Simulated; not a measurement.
**Cost against accuracy in the optics of MoSe2 (model structure)**

Aim: to see which settings the spectrum of MoSe2 (model structure) depends on, and what each costs. The structure is a model built here, which may or may not match a known phase.

Method: DFT, PBE, plane-wave PAW, default files, scalar-relativistic, independent-particle optical response without local fields.

This is a report of a sequence of runs, with most program output left out.

### 1. The starting structure

The cell holds 3 atoms: 1 Mo and 2 Se. Its edges and angles: a = 3.406 Å, b = 3.406 Å, c = 30.369 Å, α = 90.0°, β = 90.0°, γ = 60.0°. All S replaced by Se in a single layer of MoS2. Vacuum lies along c. The height across the vacuum is the one that the program set for its solve, not the one typed.

### 2. Relaxation

The structure was built or cut out here, so it is relaxed before any spectrum is computed.

This step: DFT, PBE, plane-wave PAW, default files, scalar-relativistic, relaxation.

Input file input.yaml:

```yaml
crystal:
  lattice:
    - [3.40621154, 0.0, 0.0]
    - [1.70310577, 2.94986573, 0.0]
    - [0.0, 0.0, 19.05749833]
  atoms:
    - { symbol: Mo, position: [0.33333333, 0.33333333, 0.5] }
    - { symbol: Se, position: [0.0, 0.0, 0.41383205] }
    - { symbol: Se, position: [0.66666667, 0.66666667, 0.58616795] }
  periodic: [true, true, false]
kpoints:
  mp_grid: { grid: [9, 9, 1] }
scf:
  occupations: { method: fermi_dirac, width: 0.05 }
hamiltonian:
  xc: pbe
  pseudopotentials: { kind: paw }
output:
  forces: true
  stress: true
relax:
  f_tol: 0.02
  max_steps: 50
  cell: {}
```

Started as:

```
> dft run input.yaml --threads 4 --pin off --max-ram 8192MiB --backend cpu --events-out ev --progress --plain --runs-dir out
```

The job ended after 13 s (4 threads of Intel Xeon Platinum 8488C (Sapphire Rapids), shared host; peak memory 0.78 GiB; 25 s of CPU time).

With the open boundary the program solves in a cell lengthened to 30.4 Å along the normal; volumes below are of that cell.

The steps of the relaxation:

```csv
step,energy less that of the first step (eV),largest force component (eV/Å),volume (Å³)
1,0.0000,0.2218,305.14
2,-0.0623,0.2936,287.20
3,-0.0703,0.0247,284.35
4,-0.0704,0.0023,284.39
5*,-0.0698,0.0025,284.39
```

Relaxation steps marked * repeat the geometry before them on a plane-wave basis chosen anew for their cell, so energy and pressure can jump there.

Forces are held to the 12 operations that the run works with; a distortion that breaks them can't arise in this run.

```csv
cell as run,before,after,change
a (Å),3.406,3.288,-3.5 %
b (Å),3.406,3.288,-3.5 %
```

The atoms that moved most (Å, along periodic axes as changes of fractional coordinates times the final cell, across vacuum about the mean position):

```csv
atom,dx,dy,dz,length
Se2,0.000,0.000,-0.075,0.075
Se3,0.000,0.000,0.075,0.075
```

Final coordinates:

```
Mo Se
1.0
     3.28837    0.00000    0.00000
     1.64418    2.84781    0.00000
     0.00000    0.00000   30.36858
Mo Se
1 2
Cartesian
  1.6442 0.9493 9.5287
  0.0000 0.0000 7.8115
  3.2884 1.8985 11.2460
```

The relaxation ends with a largest force component of 0.0025 eV/Å.

### 3. Spectrum

The spectrum is a sum over vertical transitions between filled and empty bands at the fixed density, so many empty bands are needed.

This step: DFT, PBE, plane-wave PAW, default files, scalar-relativistic, independent-particle optical response without local fields.

Input file input.yaml:

```yaml
crystal:
  lattice:
    - [3.28836834, 0.0, 0.0]
    - [1.64418417, 2.8478105194, 0.0]
    - [0.0, 0.0, 18.43]
  atoms:
    - { symbol: Mo, position: [0.3333333333, 0.3333333333, 0.5] }
    - { symbol: Se, position: [0.0, 0.0, 0.4068212833] }
    - { symbol: Se, position: [0.6666666667, 0.6666666667, 0.5931787167] }
kpoints:
  mp_grid: { grid: [12, 12, 1] }
scf:
  occupations: { method: fermi_dirac, width: 0.05 }
hamiltonian:
  xc: pbe
  pseudopotentials: { kind: paw }
output:
  optics:
    e_range: [0, 10]
    de: 0.05
    sigma: 0.1
    drude_damping: 0.03
    nscf_kmesh: { grid: [24, 24, 1] }
    bands: { spectra_wanted_up_to: 10 }
```

Wall time 34 s (4 threads); peak memory 1.7 GiB.

Read-outs, printed or worked out from the files:

```
strongest absorbance peak                           : 5.092 eV
peak absorbance                                     : 18.89 %
bands summed                                        : 51
spectra valid up to                                 : 14.60 eV
program's estimate of the k-sum error in Im epsilon : 0.09 %
electrons in the f-sum                              : 21.02
```

The absorbance of the free sheet, E ∥ x or y has structure finer than the step of the table below, so its rows give means over 0.25 eV, whole bins alone (the curve runs from 0.3 to 10 eV). Peaks (eV: height): 1.400: 15.3, 1.750: 16.5, 3.650: 14.0, 4.150: 18.1, 5.100: 18.9, 6.700: 15.2, 8.750: 13.0.

Table of absorbance of the free sheet, E ∥ x or y by photon energy; means over each step:

```csv
photon energy (eV),"absorbance of the free sheet, E ∥ x or y (%)"
0.50,3.64
0.75,3.75
1.00,4.52
1.25,10.3
1.50,14.1
1.75,15.4
2.00,12.8
2.25,8.80
2.50,4.95
2.75,6.47
3.00,9.11
3.25,10.1
3.50,11.1
3.75,12.4
4.00,13.9
4.25,17.1
4.50,12.8
4.75,12.9
5.00,16.7
5.25,15.3
5.50,12.7
5.75,10.6
6.00,8.94
6.25,8.85
6.50,9.14
6.75,12.8
7.00,6.94
7.25,6.55
7.50,6.84
7.75,4.72
8.00,5.55
8.25,10.2
8.50,11.0
8.75,12.6
9.00,11.5
9.25,11.8
9.50,10.4
9.75,13.0
```

### 4. Uniaxial strain, x +2.0 %

Deforming the cell changes overlaps and with them gaps and oscillator strengths.

input.yaml, the sections that differ from step 3:

```yaml
crystal:
  lattice:
    - [3.3541357068, 0.0, 0.0]
    - [1.6770678534, 2.8478105194, 0.0]
    - [0.0, 0.0, 18.43]
  atoms:
    - { symbol: Mo, position: [0.3333333333, 0.3333333333, 0.5] }
    - { symbol: Se, position: [0.0, 0.0, 0.4068212833] }
    - { symbol: Se, position: [0.6666666667, 0.6666666667, 0.5931787167] }
output:
  optics:
    e_range: [0, 10]
    de: 0.05
    sigma: 0.1
    drude_damping: 0.03
    nscf_kmesh: { grid: [22, 22, 1] }
    bands: { spectra_wanted_up_to: 10 }
# kpoints, scf, hamiltonian: as in step 3
```

It took 62 s on 4 threads; peak memory 2.6 GiB; 4 min of CPU time.

Numbers from this step:

```
strongest absorbance peak : 4.997 eV
peak absorbance           : 19.12 %
spectra valid up to       : 14.49 eV
electrons in the f-sum    : 20.92
```

The atoms keep their fractional positions in the strained cell; they aren't relaxed.

The strongest peak goes from 5.09 to 5.00 eV, at 1.8 times the base run's time.

### 5. Open boundary along the normal

Images of the sheet along the normal can still act on each other, so their distance or their coupling is changed.

input.yaml, the sections that differ from step 4:

```yaml
crystal:
  lattice:
    - [3.28836834, 0.0, 0.0]
    - [1.64418417, 2.8478105194, 0.0]
    - [0.0, 0.0, 18.43]
  atoms:
    - { symbol: Mo, position: [0.3333333333, 0.3333333333, 0.5] }
    - { symbol: Se, position: [0.0, 0.0, 0.4068212833] }
    - { symbol: Se, position: [0.6666666667, 0.6666666667, 0.5931787167] }
  periodic: [true, true, false]
output:
  optics:
    e_range: [0, 10]
    de: 0.05
    sigma: 0.1
    drude_damping: 0.03
    nscf_kmesh: { grid: [24, 24, 1] }
    bands: { spectra_wanted_up_to: 10 }
# kpoints, scf, hamiltonian: as in step 4
```

Elapsed: 49 s, on 4 threads; peak memory 2.4 GiB; 3 min of CPU time.

Read-outs, printed or worked out from the files:

- strongest absorbance peak: 5.092 eV
- peak absorbance: 18.89 %
- bands summed: 58
- spectra valid up to: 14.61 eV
- electrons in the f-sum: 21.08

The absorbance of the free sheet has structure finer than the step of the table below, so its rows give means over 0.5 eV, whole bins alone (the curve runs from 0.3 to 10 eV). Peaks (eV: height): base run 1.40: 15.3, 1.75: 16.5, 3.65: 14.0, 4.15: 18.1, 5.10: 18.9, 6.70: 15.2, 8.75: 13.0; open boundary along the normal 1.40: 15.3, 1.75: 16.5, 3.65: 14.0, 4.15: 18.1, 5.10: 18.9, 6.70: 15.2, 8.75: 12.7.

The runs together. Table of absorbance of the free sheet by photon energy; means over each step:

```csv
photon energy (eV),base run (%),open boundary along the normal (%)
1.0,5.07,5.07
1.5,14.2,14.2
2.0,12.8,12.8
2.5,5.67,5.67
3.0,8.96,8.96
3.5,11.5,11.5
4.0,14.2,14.2
4.5,13.6,13.6
5.0,15.9,15.9
5.5,12.6,12.6
6.0,9.07,9.07
6.5,10.5,10.5
7.0,7.65,7.64
7.5,6.52,6.49
8.0,6.30,6.50
8.5,11.3,11.2
9.0,11.9,11.5
9.5,11.1,12.1
```

The strongest peak stays at 5.09 eV, at 1.4 times the base run's time.

### 6. One more variant

In this try the input is made faulty on purpose, to show what that does.

input.yaml: that of step 5 with these lines changed.

```diff
@@ -9,3 +9,2 @@
     - { symbol: Se, position: [0.6666666667, 0.6666666667, 0.5931787167] }
-  periodic: [true, true, false]
 kpoints:
@@ -14,2 +13,3 @@
   occupations: { method: fermi_dirac, width: 0.05 }
+  max_iter: 60
 hamiltonian:
@@ -25 +25,2 @@
     bands: { spectra_wanted_up_to: 10 }
+    scheme: cold
```

The job ended after 0.02 s (4 threads; peak memory 0.038 GiB).

The run ended with an error.

The fault put into the input: cold smearing asked as the line shape (output.optics.scheme = "cold").

The cure is to go back to the base run's input.

### 7. Spin-orbit coupling

Spin-orbit coupling splits p, d and f bands, most on heavy atoms, and doubles the states to solve for.

This step: DFT, PBE, plane-wave PAW, default files, with spin-orbit coupling, independent-particle optical response without local fields.

input.yaml: that of step 6 with these lines changed.

```diff
@@ -13,6 +13,8 @@
   occupations: { method: fermi_dirac, width: 0.05 }
-  max_iter: 60
 hamiltonian:
   xc: pbe
-  pseudopotentials: { kind: paw }
+  pseudopotentials: { kind: paw_fr }
+magnetization:
+  noncollinear: true
+  spin_orbit: true
 output:
@@ -25,2 +27 @@
     bands: { spectra_wanted_up_to: 10 }
-    scheme: cold
```

Wall time 5.1 min (4 threads); peak memory 3.4 GiB.

Read-outs, printed or worked out from the files:

- strongest absorbance peak: 5.080 eV
- peak absorbance: 18.60 %
- bands summed: 100
- spectra valid up to: 14.11 eV
- electrons in the f-sum: 20.93

The absorbance of the free sheet has structure finer than the step of the table below, so its rows give means over 0.25 eV, whole bins alone (the curve runs from 0.3 to 10 eV). Peaks (eV: height): base run 1.400: 15.3, 1.750: 16.5, 3.650: 14.0, 4.150: 18.1, 5.100: 18.9, 6.700: 15.2, 8.750: 13.0; spin-orbit coupling 1.750: 15.2, 3.700: 14.1, 4.200: 17.7, 5.100: 18.5, 6.650: 15.1, 7.400: 8.12, 8.750: 13.0.

The runs together. Absorbance of the free sheet against photon energy; means over each step:

```csv
photon energy (eV),base run (%),spin-orbit coupling (%)
0.50,3.64,4.29
0.75,3.75,3.94
1.00,4.52,5.53
1.25,10.3,10.1
1.50,14.1,13.9
1.75,15.4,14.6
2.00,12.8,13.3
2.25,8.80,8.86
2.50,4.95,5.13
2.75,6.47,6.23
3.00,9.11,8.80
3.25,10.1,10.2
3.50,11.1,10.9
3.75,12.4,12.8
4.00,13.9,14.0
4.25,17.1,16.9
4.50,12.8,12.6
4.75,12.9,12.8
5.00,16.7,16.8
5.25,15.3,14.7
5.50,12.7,13.0
5.75,10.6,10.7
6.00,8.94,9.09
6.25,8.85,8.66
6.50,9.14,9.69
6.75,12.8,12.7
7.00,6.94,6.96
7.25,6.55,6.48
7.50,6.84,6.94
7.75,4.72,4.83
8.00,5.55,5.65
8.25,10.2,10.0
8.50,11.0,11.0
8.75,12.6,12.6
9.00,11.5,11.7
9.25,11.8,11.7
9.50,10.4,10.4
9.75,13.0,13.1
```

The strongest peak goes from 5.09 to 5.08 eV, at 8.8 times the base run's time.

### 8. Functional LDA

Another local or semilocal functional on the same cell shows how much of the result is the choice of functional.

This step: DFT, LDA, plane-wave PAW, default files, scalar-relativistic, independent-particle optical response without local fields.

input.yaml: that of step 7 with these lines changed.

```diff
@@ -14,7 +14,4 @@
 hamiltonian:
-  xc: pbe
-  pseudopotentials: { kind: paw_fr }
-magnetization:
-  noncollinear: true
-  spin_orbit: true
+  xc: lda
+  pseudopotentials: { kind: paw }
 output:
```

The job ended after 29 s (4 threads; peak memory 1.7 GiB).

Read-outs, printed or worked out from the files:

- strongest absorbance peak: 5.046 eV
- bands summed: 50
- spectra valid up to: 14.28 eV
- program's estimate of the k-sum error in Im epsilon: 0.1 %
- electrons in the f-sum: 20.94

The absorbance of the free sheet has structure finer than the step of the table below, so its rows give means over 0.25 eV, whole bins alone (the curve runs from 0.3 to 10 eV). Peaks (eV: height): base run 1.400: 15.3, 1.750: 16.5, 3.650: 14.0, 4.150: 18.1, 5.100: 18.9, 6.700: 15.2, 8.750: 13.0; functional LDA 1.400: 15.8, 1.750: 16.5, 3.650: 14.2, 4.100: 18.3, 5.050: 18.6, 6.600: 14.8, 8.750: 13.4.

The runs together. Table of absorbance of the free sheet by photon energy; means over each step:

```csv
photon energy (eV),base run (%),functional LDA (%)
0.50,3.64,3.65
0.75,3.75,3.75
1.00,4.52,4.52
1.25,10.3,10.7
1.50,14.1,14.2
1.75,15.4,15.5
2.00,12.8,12.9
2.25,8.80,8.70
2.50,4.95,4.98
2.75,6.47,6.88
3.00,9.11,9.41
3.25,10.1,10.4
3.50,11.1,12.0
3.75,12.4,12.2
4.00,13.9,15.3
4.25,17.1,16.7
4.50,12.8,12.6
4.75,12.9,13.1
5.00,16.7,17.2
5.25,15.3,14.3
5.50,12.7,12.5
5.75,10.6,10.3
6.00,8.94,8.86
6.25,8.85,9.51
6.50,9.14,11.9
6.75,12.8,10.7
7.00,6.94,6.82
7.25,6.55,6.55
7.50,6.84,6.32
7.75,4.72,4.99
8.00,5.55,6.55
8.25,10.2,10.7
8.50,11.0,11.1
8.75,12.6,13.0
9.00,11.5,11.3
9.25,11.8,11.6
9.50,10.4,10.4
9.75,13.0,12.9
```

The strongest peak goes from 5.09 to 5.05 eV, at about the same cost.

### 9. Cost and result

Missteps, static runs and runs along another axis are left out of this table.

Times are for 4 threads of Intel Xeon Platinum 8488C (Sapphire Rapids), shared host. Results by setting:

```csv
no.,run,strongest absorbance peak (eV),time,memory (GiB)
1,spectrum,5.092,34 s,1.7
2,"uniaxial strain, x +2.0 %",4.997,62 s,2.6
3,open boundary along the normal,5.092,49 s,2.4
4,spin-orbit coupling,5.080,5.1 min,3.4
5,functional LDA,5.046,29 s,1.7
```

### 10. Outcome

```yaml
strongest_absorbance_peak: 5.09 eV
peak_absorbance: 18.9 %
```

What this shows: In the base run the highest peak of the absorbance, the carriers’ rise at the lowest energies apart, is 18.9 % of normally incident light, at 5.09 eV (E ∥ x, up to 10 eV). The carriers' damping of 0.03 eV is typed, not computed; it shapes the response at the lowest energies. The run has no spin polarisation; magnetic order or correlation, untested here, could change the spectrum. In the base run the cell is 18.4 Å high, and the in-plane polarisability is (ε − 1) times that height over 4π; a run in another cell uses its own height. The Fermi-Dirac width of 0.05 eV acts as an electron temperature of 580 K in the carriers' term.

[Logs are printed without paths, hosts, clocks, repeated set-up lines and the standing remarks that a program may print on its own settings, such as how far it seeks lower states.]

[Hosts, paths, dates, database ids (printed as entryN), source tags and the programs' standing remarks are cut or masked in the printed files.]
